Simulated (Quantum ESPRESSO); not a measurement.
# Monolayer H-WTe2: surface electronic structure, part 7 of 10

Aim: the bands that angle-resolved photoemission would see on monolayer H-WTe2, and the vacuum level. Spin–orbit coupling is left out of the bands unless a step names it.

Quantum ESPRESSO 7.5; DFT, PBEsol, plane waves, ultrasoft GBRV pseudopotentials, scalar-relativistic.

So far. Step 2 (The crystal that the slab is cut from): At this level the gap is 0.94 eV on the k-mesh of the self-consistent run, which can miss the band edges.

### 7. Bands by layer (continued)

Peaks of A(k,E) at the labelled points: for each region the eleven nearest the zero at most, each over 6 % of that point's highest, and the highest may be left out; weight and spread sum the levels within three half widths or 0.3 eV, so near peaks share levels. Peaks of the spectral function, the first 40 of 64 rows:

```
point  weight on  E (eV)  A (1/eV)  weight near the peak  rms spread of levels (eV)
    K      total   -5.13     2.556                     2                      0.114
    K      total   -4.35     1.933                     1                          0
    K      total   -3.41     2.505                     2                       0.12
    K      total   -2.05     1.721                     1                          0
    K      total    0.01     1.693                     1                          0
    K      total    1.39     1.924                     2                      0.238
    K      total    1.83     1.935                     2                      0.238
    K      total    3.05     1.763                     1                          0
    K        top   -5.21     0.732                 0.571                      0.113
    K        top   -4.35     0.576                 0.297                          0
    K        top   -3.45     0.862                 0.651                      0.116
    K        top   -2.05     0.468                 0.273                          0
    K        top    0.01     0.193                  0.11                          0
    K        top    1.85     0.415                 0.269                      0.131
    K        top    3.05     0.236                 0.125                          0
    K     middle   -5.09     0.321                  0.23                      0.111
    K     middle   -4.35      0.31                 0.163                          0
    K     middle   -3.25     0.604                  0.38                      0.066
    K     middle   -2.05     0.336                 0.188                          0
    K     middle    0.01      1.09                  0.66                          0
    K     middle    1.37     1.188                 0.979                       0.22
    K     middle    1.81     0.702                 0.979                       0.22
    K     middle    3.05     1.002                 0.594                          0
    Γ      total   -5.93     1.612                     1                          0
    Γ      total   -2.31     1.997                     3                       0.29
    Γ      total   -1.71     3.556                     2                          0
    Γ      total   -0.77     4.938                     3                       0.01
    Γ      total    3.61     5.455                     5                       0.17
    Γ        top   -5.93     0.363                 0.225                          0
    Γ        top   -2.33     0.558                 0.326                          0
    Γ        top   -1.73      0.33                 0.481                      0.287
    Γ        top   -0.77     0.705                 0.429                      0.011
    Γ        top    3.59     1.785                 1.607                      0.162
    Γ     middle   -5.93     0.634                 0.394                          0
    Γ     middle   -1.71     2.076                 1.254                          0
    Γ     middle   -0.77     1.682                 1.005                       0.01
    Γ     middle    3.59     0.848                 0.698                      0.135
    M      total   -5.17     1.698                     1                          0
    M      total   -3.77     1.709                     1                          0
    M      total   -2.41     2.021                     2                      0.203
```

States with weight above 0.08 nearest the zero at K of the zone, within the window kept, -6.3 to 3.8 eV (levels that the program groups as degenerate share a row):

```
E (eV)  weight, total  weight, top  weight, middle
 -5.29           1.00         0.30            0.09
 -5.06           1.00         0.27            0.14
 -4.35           1.00         0.30            0.16
 -3.49           1.00         0.40            0.03
 -3.25           1.00         0.25            0.35
 -2.06           1.00         0.27            0.19
  0.00           1.00         0.11            0.66
  1.37           1.00         0.02            0.67
  1.84           1.00         0.25            0.31
  3.04           1.00         0.12            0.59
```

States with weight above 0.08 nearest the zero at Γ of the zone, within the window kept, -6.3 to 3.8 eV (levels that the program groups as degenerate share a row):

```
E (eV)  weight, total  weight, top  weight, middle
 -5.94           1.00         0.23            0.39
 -2.33           1.00         0.33            0.07
 -1.72           2.00         0.15            1.25
 -0.78           1.00         0.18            0.30
 -0.76           2.00         0.25            0.70
  3.36           2.00         0.66            0.27
  3.62           2.00         0.70            0.40
  3.81           1.00         0.25            0.03
```

States with weight above 0.08 nearest the zero at M of the zone, within the window kept, -6.3 to 3.8 eV (levels that the program groups as degenerate share a row):

```
E (eV)  weight, total  weight, top  weight, middle
 -5.17           1.00         0.37            0.06
 -3.77           1.00         0.21            0.40
 -2.44           1.00         0.19            0.24
 -2.04           1.00         0.30            0.16
 -1.08           1.00         0.15            0.42
 -0.31           1.00         0.34            0.11
  2.03           1.00         0.03            0.81
  2.08           1.00         0.19            0.35
  3.07           1.00         0.12            0.60
  3.40           1.00         0.24            0.22
```

### 8. Constant-energy maps: self-consistent run

Analysers record intensity over the zone at fixed energy, so the same weights are taken on a square grid of wave vectors.

The input, scf.in:

```
&control
  calculation = 'scf'
  prefix = 'pes'
  outdir = './tmp'
  pseudo_dir = './pp'
  tprnfor = .true.
/
&system
  ibrav = 0
  nat = 3
  ntyp = 2
  ecutwfc = 40.0
  ecutrho = 200.0
  occupations = 'smearing'
  nbnd = 21
  smearing = 'fd'
  degauss = 0.00147
/
&electrons
  conv_thr = 1.8e-08
  mixing_beta = 0.3
  electron_maxstep = 120
  mixing_mode = 'local-TF'
/
ATOMIC_SPECIES
Te 127.6000 te_pbesol_v1.uspp.F.UPF
W 183.8400 w_pbesol_v1.2.uspp.F.UPF
CELL_PARAMETERS angstrom
 3.452810450 0.000000000 0.000000000
 -1.726405220 2.990221560 0.000000000
 0.000000000 0.000000000 18.587538120
ATOMIC_POSITIONS crystal
Te 0.666666670 0.333333330 0.598621090
W 0.333333330 0.666666670 0.500000000
Te 0.666666670 0.333333330 0.401378910
K_POINTS automatic
12 12 1 0 0 0
```

Command:

```sh
OMP_NUM_THREADS=1 mpirun -n 4 pw.x -nk 4 -in scf.in > scf.out
```

Output:

```text
[banner, memory and clock lines left out]
Program PWSCF v.7.5 starts

          URL

     Message from routine setup:
     using ibrav=0 with symmetry is DISCOURAGED, use correct ibrav instead

     G-vector sticks info

     bravais-lattice index     =            0
     lattice parameter (alat)  =       6.5249  a.u.
     unit-cell volume          =    1295.0740 (a.u.)^3
     number of atoms/cell      =            3
     number of atomic types    =            2
     number of electrons       =        26.00
     number of Kohn-Sham states=           21
     kinetic-energy cutoff     =      40.0000  Ry
     charge density cutoff     =     200.0000  Ry
     scf convergence threshold =      1.8E-08
     mixing beta               =       0.3000
     number of iterations used =            8  local-TF  mixing
     Exchange-correlation= SLA  PW   PSX  PSC
                           (   1   4  10   8   0   0   0)

     celldm(1)=   6.524866  celldm(2)=   0.000000  celldm(3)=   0.000000
     celldm(4)=   0.000000  celldm(5)=   0.000000  celldm(6)=   0.000000

     crystal axes: (cart. coord. in units of alat)
               a(1) = (   1.000000   0.000000   0.000000 )
               a(2) = (  -0.500000   0.866025   0.000000 )
               a(3) = (   0.000000   0.000000   5.383307 )

     reciprocal axes: (cart. coord. in units 2 pi/alat)
               b(1) = (  1.000000  0.577350 -0.000000 )
               b(2) = (  0.000000  1.154701  0.000000 )
               b(3) = (  0.000000 -0.000000  0.185759 )

     PseudoPot. # 1 for Te read from file:
     ./pp/te_pbesol_v1.uspp.F.UPF
     Pseudo is Ultrasoft + core correction, Zval =  6.0
     Generated by new atomic code, or converted to UPF format
     Using radial grid of  891 points,  5 beta functions with:
                l(1) =   0
                l(2) =   0
                l(3) =   1
                l(4) =   1
                l(5) =   2
     Q(r) pseudized with  6 coefficients,  rinner =    1.800   1.800   1.800
                                                       1.800   1.800

     PseudoPot. # 2 for W  read from file:
     ./pp/w_pbesol_v1.2.uspp.F.UPF
     Pseudo is Ultrasoft + core correction, Zval = 14.0
     Generated by new atomic code, or converted to UPF format
     Using radial grid of  923 points,  8 beta functions with:
                l(1) =   0
                l(2) =   0
                l(3) =   0
                l(4) =   1
                l(5) =   1
                l(6) =   2
                l(7) =   2
                l(8) =   3
     Q(r) pseudized with  6 coefficients,  rinner =    1.350   1.350   1.350
                                                       1.350   1.350   1.350
                                                       1.350

     atomic species   valence    mass     pseudopotential
     Te                6.00   127.60000     Te( 1.00)
     W                14.00   183.84000     W ( 1.00)

     12 Sym. Ops. (no inversion) found

   Cartesian axes

     site n.     atom                  positions (alat units)
         1        Te     tau(   1) = (   0.5000000   0.2886751   3.2225610  )
         2        W      tau(   2) = (  -0.0000000   0.5773503   2.6916534  )
         3        Te     tau(   3) = (   0.5000000   0.2886751   2.1607458  )

     number of k points=    19  Fermi-Dirac smearing, width (Ry)=  0.0015
                       cart. coord. in units 2pi/alat
        k(    1) = (   0.0000000   0.0000000   0.0000000), wk =   0.0138889
        k(    2) = (   0.0000000   0.0962250   0.0000000), wk =   0.0833333
        k(    3) = (   0.0000000   0.1924501   0.0000000), wk =   0.0833333
        k(    4) = (   0.0000000   0.2886751   0.0000000), wk =   0.0833333
        k(    5) = (   0.0000000   0.3849002   0.0000000), wk =   0.0833333
        k(    6) = (   0.0000000   0.4811252   0.0000000), wk =   0.0833333
        k(    7) = (   0.0000000  -0.5773503   0.0000000), wk =   0.0416667
        k(    8) = (   0.0833333   0.1443376   0.0000000), wk =   0.0833333
        k(    9) = (   0.0833333   0.2405626   0.0000000), wk =   0.1666667
        k(   10) = (   0.0833333   0.3367877   0.0000000), wk =   0.1666667
        k(   11) = (   0.0833333   0.4330127   0.0000000), wk =   0.1666667
        k(   12) = (   0.0833333   0.5292377   0.0000000), wk =   0.1666667
        k(   13) = (   0.1666667   0.2886751   0.0000000), wk =   0.0833333
        k(   14) = (   0.1666667   0.3849002   0.0000000), wk =   0.1666667
        k(   15) = (   0.1666667   0.4811252   0.0000000), wk =   0.1666667
        k(   16) = (   0.1666667   0.5773503   0.0000000), wk =   0.0833333
        k(   17) = (   0.2500000   0.4330127   0.0000000), wk =   0.0833333
        k(   18) = (   0.2500000   0.5292377   0.0000000), wk =   0.1666667
        k(   19) = (   0.3333333   0.5773503   0.0000000), wk =   0.0277778

     Dense  grid:    61917 G-vectors     FFT dimensions: (  30,  30, 160)

     Smooth grid:    44175 G-vectors     FFT dimensions: (  27,  27, 144)

     Initial potential from superposition of free atoms

     starting charge      25.8993, renormalised to      26.0000

     negative rho (up, down):  6.492E-02 0.000E+00
     Starting wfcs are   21 randomized atomic wfcs

     per-process dynamical memory:    55.6 Mb

     Self-consistent Calculation

     iteration #  1     ecut=    40.00 Ry     beta= 0.30
     Davidson diagonalization with overlap
     ethr =  1.00E-02,  avg # of iterations =  7.3

     Threshold (ethr) on eigenvalues was too large:
     Diagonalizing with lowered threshold

     Davidson diagonalization with overlap
     ethr =  7.84E-04,  avg # of iterations =  1.5

     negative rho (up, down):  6.538E-02 0.000E+00

     total energy              =    -211.93722812 Ry
     estimated scf accuracy    <       0.20860943 Ry

     iteration #  2     ecut=    40.00 Ry     beta= 0.30
     Davidson diagonalization with overlap
     ethr =  8.02E-04,  avg # of iterations =  1.1

     negative rho (up, down):  6.736E-02 0.000E+00

     total energy              =    -211.90567055 Ry
     estimated scf accuracy    <       0.12381417 Ry

     iteration #  3     ecut=    40.00 Ry     beta= 0.30
     Davidson diagonalization with overlap
     ethr =  4.76E-04,  avg # of iterations =  2.7

     negative rho (up, down):  6.730E-02 0.000E+00

     total energy              =    -211.91429475 Ry
     estimated scf accuracy    <       0.01042420 Ry

     iteration #  4     ecut=    40.00 Ry     beta= 0.30
     Davidson diagonalization with overlap
     ethr =  4.01E-05,  avg # of iterations =  6.3

[...]
estimated scf accuracy    <       0.00302918 Ry

     iteration #  6     ecut=    40.00 Ry     beta= 0.30
     Davidson diagonalization with overlap
     ethr =  1.17E-05,  avg # of iterations =  4.6

     negative rho (up, down):  6.812E-02 0.000E+00

     total energy              =    -211.91368493 Ry
     estimated scf accuracy    <       0.00076948 Ry

     iteration #  7     ecut=    40.00 Ry     beta= 0.30
     Davidson diagonalization with overlap
     ethr =  2.96E-06,  avg # of iterations =  4.6

     negative rho (up, down):  6.705E-02 0.000E+00

     total energy              =    -211.91353654 Ry
     estimated scf accuracy    <       0.00055406 Ry

     iteration #  8     ecut=    40.00 Ry     beta= 0.30
     Davidson diagonalization with overlap
     ethr =  2.13E-06,  avg # of iterations =  5.5

     negative rho (up, down):  6.751E-02 0.000E+00

     total energy              =    -211.91357012 Ry
     estimated scf accuracy    <       0.00023979 Ry

     iteration #  9     ecut=    40.00 Ry     beta= 0.30
     Davidson diagonalization with overlap
     ethr =  9.22E-07,  avg # of iterations =  2.6

     negative rho (up, down):  6.875E-02 0.000E+00

     total energy              =    -211.91364383 Ry
     estimated scf accuracy    <       0.00014404 Ry

     iteration # 10     ecut=    40.00 Ry     beta= 0.30
     Davidson diagonalization with overlap
     ethr =  5.54E-07,  avg # of iterations =  4.9

     negative rho (up, down):  6.832E-02 0.000E+00

     total energy              =    -211.91366598 Ry
     estimated scf accuracy    <       0.00000389 Ry

     iteration # 11     ecut=    40.00 Ry     beta= 0.30
     Davidson diagonalization with overlap
     ethr =  1.49E-08,  avg # of iterations =  2.8

     negative rho (up, down):  6.806E-02 0.000E+00

     total energy              =    -211.91367107 Ry
     estimated scf accuracy    <       0.00000161 Ry

     iteration # 12     ecut=    40.00 Ry     beta= 0.30
     Davidson diagonalization with overlap
     ethr =  6.20E-09,  avg # of iterations =  3.0

     negative rho (up, down):  6.808E-02 0.000E+00

     total energy              =    -211.91367120 Ry
     estimated scf accuracy    <       0.00000005 Ry

     iteration # 13     ecut=    40.00 Ry     beta= 0.30
     Davidson diagonalization with overlap
     ethr =  1.95E-10,  avg # of iterations =  3.9

     negative rho (up, down):  6.808E-02 0.000E+00

     total energy              =    -211.91367121 Ry
     estimated scf accuracy    <       0.00000004 Ry

     iteration # 14     ecut=    40.00 Ry     beta= 0.30
     Davidson diagonalization with overlap
     ethr =  1.44E-10,  avg # of iterations =  2.0

     negative rho (up, down):  6.808E-02 0.000E+00

     End of self-consistent calculation

          k = 0.0000 0.0000 0.0000 (  5603 PWs)   bands (ev):

   -72.7083 -36.9713 -36.8461 -36.8461 -12.2322 -11.0768  -4.7595  -1.1473
    -0.5326  -0.5326   0.4064   0.4278   0.4278   4.5478   4.5478   4.8010
     4.8010   4.9919   5.4616   5.9728   7.2910

          k = 0.0000 0.0962 0.0000 (  5601 PWs)   bands (ev):

   -72.7080 -36.9694 -36.8553 -36.8484 -12.1209 -11.0018  -4.6313  -1.2561
    -0.8214  -0.4388   0.2655   0.3720   0.4179   4.1098   4.1409   4.5725
     4.6680   5.1951   5.5906   6.1692   7.7260

          k = 0.0000 0.1925 0.0000 (  5557 PWs)   bands (ev):

   -72.7070 -36.9643 -36.8799 -36.8541 -11.7960 -10.7835  -4.2672  -1.5755
    -1.5665  -0.1759  -0.1205   0.0777   0.3764   3.1737   3.6532   4.0750
     4.9164   5.5143   5.9579   6.4797   8.0955

          k = 0.0000 0.2887 0.0000 (  5555 PWs)   bands (ev):

   -72.7058 -36.9579 -36.9138 -36.8622 -11.2884 -10.4461  -3.7629  -2.5401
    -2.1640  -0.5584  -0.3901   0.1416   0.1943   2.6938   3.5916   3.6820
     5.1214   5.9661   6.5198   6.8117   7.7042

          k = 0.0000 0.3849 0.0000 (  5524 PWs)   bands (ev):

   -72.7045 -36.9512 -36.9473 -36.8699 -10.6652 -10.0438  -3.8642  -2.9805
    -2.9643  -0.9298  -0.6951  -0.1092   0.5600   2.7438   3.2905   4.0484
     5.2245   6.0420   6.7808   6.9892   7.6605

          k = 0.0000 0.4811 0.0000 (  5490 PWs)   bands (ev):

   -72.7036 -36.9713 -36.9461 -36.8758 -10.0754  -9.6853  -4.7179  -3.6962
    -2.6718  -1.1721  -0.8195  -0.0457   0.7975   3.0257   3.2089   4.4299
     4.9267   5.2563   6.8045   7.2040   8.0634

          k = 0.0000-0.5774 0.0000 (  5486 PWs)   bands (ev):

   -72.7033 -36.9803 -36.9442 -36.8780  -9.8080  -9.5337  -5.0995  -3.9822
    -2.5810  -1.2558  -0.8503   0.1026   0.8707   3.2186   3.2660   4.2558
     4.5793   5.2609   6.7673   7.5321   8.0184

          k = 0.0833 0.1443 0.0000 (  5567 PWs)   bands (ev):

   -72.7073 -36.9660 -36.8715 -36.8528 -11.9027 -10.8550  -4.3839  -1.4497
    -1.3203  -0.2833  -0.1629   0.3416   0.4106   3.4463   3.7017   4.1009
     4.8381   5.4294   5.8478   6.4182   8.0706

          k = 0.0833 0.2406 0.0000 (  5557 PWs)   bands (ev):

[...]
5.0088   5.8466   6.3335   6.8027   8.1913

          k = 0.0833 0.3368 0.0000 (  5540 PWs)   bands (ev):

[...]
5.0748   6.3845   6.9589   7.0360   7.5794

          k = 0.0833 0.4330 0.0000 (  5541 PWs)   bands (ev):

[...]
5.0170   5.7452   7.0995   7.3845   8.1093

          k = 0.0833 0.5292 0.0000 (  5496 PWs)   bands (ev):

[...]
4.6182   4.8433   7.5697   7.7081   8.2827

          k = 0.1667 0.2887 0.0000 (  5551 PWs)   bands (ev):

[...]
5.0231   6.3787   6.9081   7.3026   7.8671

          k = 0.1667 0.3849 0.0000 (  5530 PWs)   bands (ev):

[...]
5.0638   6.6868   7.0523   7.5527   8.0201

          k = 0.1667 0.4811 0.0000 (  5524 PWs)   bands (ev):

[...]
5.1846   5.4302   7.7488   7.9381   8.3010

          k = 0.1667 0.5774 0.0000 (  5512 PWs)   bands (ev):

   -72.7030 -36.9695 -36.9429 -36.8991  -9.6365  -9.4088  -4.7497  -3.8934
    -2.4826  -1.8574  -1.3575  -0.8045   0.8806   3.0187   3.6899   3.7156
     4.7237   5.2576   7.9200   8.0513   8.6066

          k = 0.2500 0.4330 0.0000 (  5525 PWs)   bands (ev):

   -72.7033 -36.9558 -36.9443 -36.9036  -9.8967  -9.5522  -4.1186  -3.4509
    -2.4613  -2.1422  -1.9283  -0.5729   0.7921   2.7933   3.3286   3.4895
     5.3597   6.0067   7.3908   7.9919   8.0543

          k = 0.2500 0.5292 0.0000 (  5515 PWs)   bands (ev):

   -72.7028 -36.9574 -36.9420 -36.9171  -9.5371  -9.3333  -4.3371  -3.8105
    -2.6752  -2.1945  -2.0409  -0.8047   0.9937   2.7904   3.1964   3.8749
     5.2637   5.7096   6.8780   8.1723   8.8794

          k = 0.3333 0.5774 0.0000 (  5490 PWs)   bands (ev):

   -72.7026 -36.9469 -36.9410 -36.9328  -9.4057  -9.2489  -4.1040  -3.8769
    -3.1678  -2.3053  -2.0659  -0.8734   1.1844   2.5508   3.0259   4.2240
     5.2636   6.0016   6.2612   8.2158   9.6079

     the Fermi energy is     1.7301 ev

!    total energy              =    -211.91367122 Ry
     estimated scf accuracy    <          3.2E-09 Ry
     smearing contrib. (-TS)   =      -0.00000000 Ry
     internal energy E=F+TS    =    -211.91367122 Ry

     The total energy is F=E-TS. E is the sum of the following terms:
     one-electron contribution =    -788.94727766 Ry
     hartree contribution      =     395.64310236 Ry
     xc contribution           =     -69.86166905 Ry
     ewald contribution        =     251.25217312 Ry

     convergence has been achieved in  14 iterations

     negative rho (up, down):  6.808E-02 0.000E+00

     Forces acting on atoms (cartesian axes, Ry/au):

     atom    1 type  1   force =    -0.00000000   -0.00000000    0.00376812
     atom    2 type  2   force =     0.00000000    0.00000000    0.00000000
     atom    3 type  1   force =     0.00000000    0.00000000   -0.00376812

     Total force =     0.005329     Total SCF correction =     0.000018

     XML data file, charge density, pseudopotentials, collected wavefunctions

                                        0.00s GPU  (     366 calls)
```

Run time: 20 s. Hardware: 4 MPI ranks of Arm Neoverse V2, shared host; 79 s of CPU time.

[end of part 7 of 10]

[Logs are printed without paths, hosts, clocks, repeated set-up lines and the standing remarks that a program may print on its own settings, such as how far it seeks lower states.]

[Hosts, paths, dates, database ids (printed as entryN), source tags and the programs' standing remarks are cut or masked in the printed files.]

[Maps of the electrostatic potential energy from the unnamed code leave out the sawtooth potential of an applied field or a dipole correction, so their vacuum need not be flat; work functions include it.]
